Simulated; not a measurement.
# InAs (F-43m): energy less the reference against strain, fitted and tested on a withheld row

The database entry behind the starting cell differs from later determinations by our own check (about 0.4 % short), so it need not match the best structure at ambient conditions.

System: InAs (F-43m), 1 As and 1 In in the cell. From the study “InAs (F-43m) under uniaxial strain along [001]”.

Method: DFT PBEsol, scalar-relativistic, plane waves, PAW; PAW set soft_1. Settings shared by all rows: cutoff 420 eV, 12×12×12 k-mesh, Gaussian occupations. The PAW files were made for PBE; the program adapts parts of them to the functional of the run, but their partial waves stay those of PBE, an approximation that was not tested in this session. Only the zone centre was solved, so an instability at another wavevector cannot show here. The k mesh is shifted off Γ, so the gap on the mesh misses a band edge that lies there. The shift also lowers the symmetry that the program can use, which splits degenerate modes slightly; labels are left out.

Stress is positive in compression; energies are extrapolated to zero smearing, and E0 is that at rest; the edges not held and the atoms are relaxed in each cell; all runs use 12×12×12 k points and Gaussian smearing of 0.015 eV.

Results; the value marked ? is withheld:

```csv
strain (%),energy less the reference (meV/atom)
-4,6.308
-3,3.593
-2,?
-1,0.408
0,0.000
1,0.418
2,1.689
3,3.835
4,6.874
```

Q: Fit the rows given and predict the energy less the reference at strain = -2 %.

**Law.** Counted from rest, the energy starts with the square of the strain, and a cubic term holds the first anharmonic part. In symbols, E = c2 x² + c3 x³, x in %, with energy less the reference in meV/atom.

**Fit.** Least squares on 7 rows gives c2 = 0.41214 and c3 = 0.0044351.

```csv
strain (%),computed,fit,computed − fit
-4,6.308,6.3104,-0.0024
-3,3.593,3.5895,0.0035
-1,0.408,0.4077,0.0003
1,0.418,0.4166,0.0014
2,1.689,1.6840,0.0050
3,3.835,3.8290,0.0060
4,6.874,6.8781,-0.0041
```

The cubic term is positive, so stretching costs more than compression of the same size.

**Prediction.** At strain = -2 % the law predicts 1.6131 meV/atom. The computed value is 1.616 meV/atom, 0.0029 above the prediction. The row lies between fitted rows, so this is an interpolation. The miss is smaller than the rms residual of the fit, 0.0037.

Measured cost of this study's runs, whether or not they are used above (PBEsol, InAs, 2 atoms, k-mesh 12×12×12, cutoff 420 eV), all on 4 threads of Arm Neoverse V1, shared host:

| run | runs | wall time |
| --- | --- | --- |
| cell relaxation | 10 | 8.4 to 48 s each |
| DFPT phonons | 9 | 37 s to 1.7 min each |

[Logs are printed without paths, hosts, clocks, repeated set-up lines and the standing remarks that a program may print on its own settings, such as how far it seeks lower states.]

[Hosts, paths, dates, database ids (printed as entryN), source tags and the programs' standing remarks are cut or masked in the printed files.]
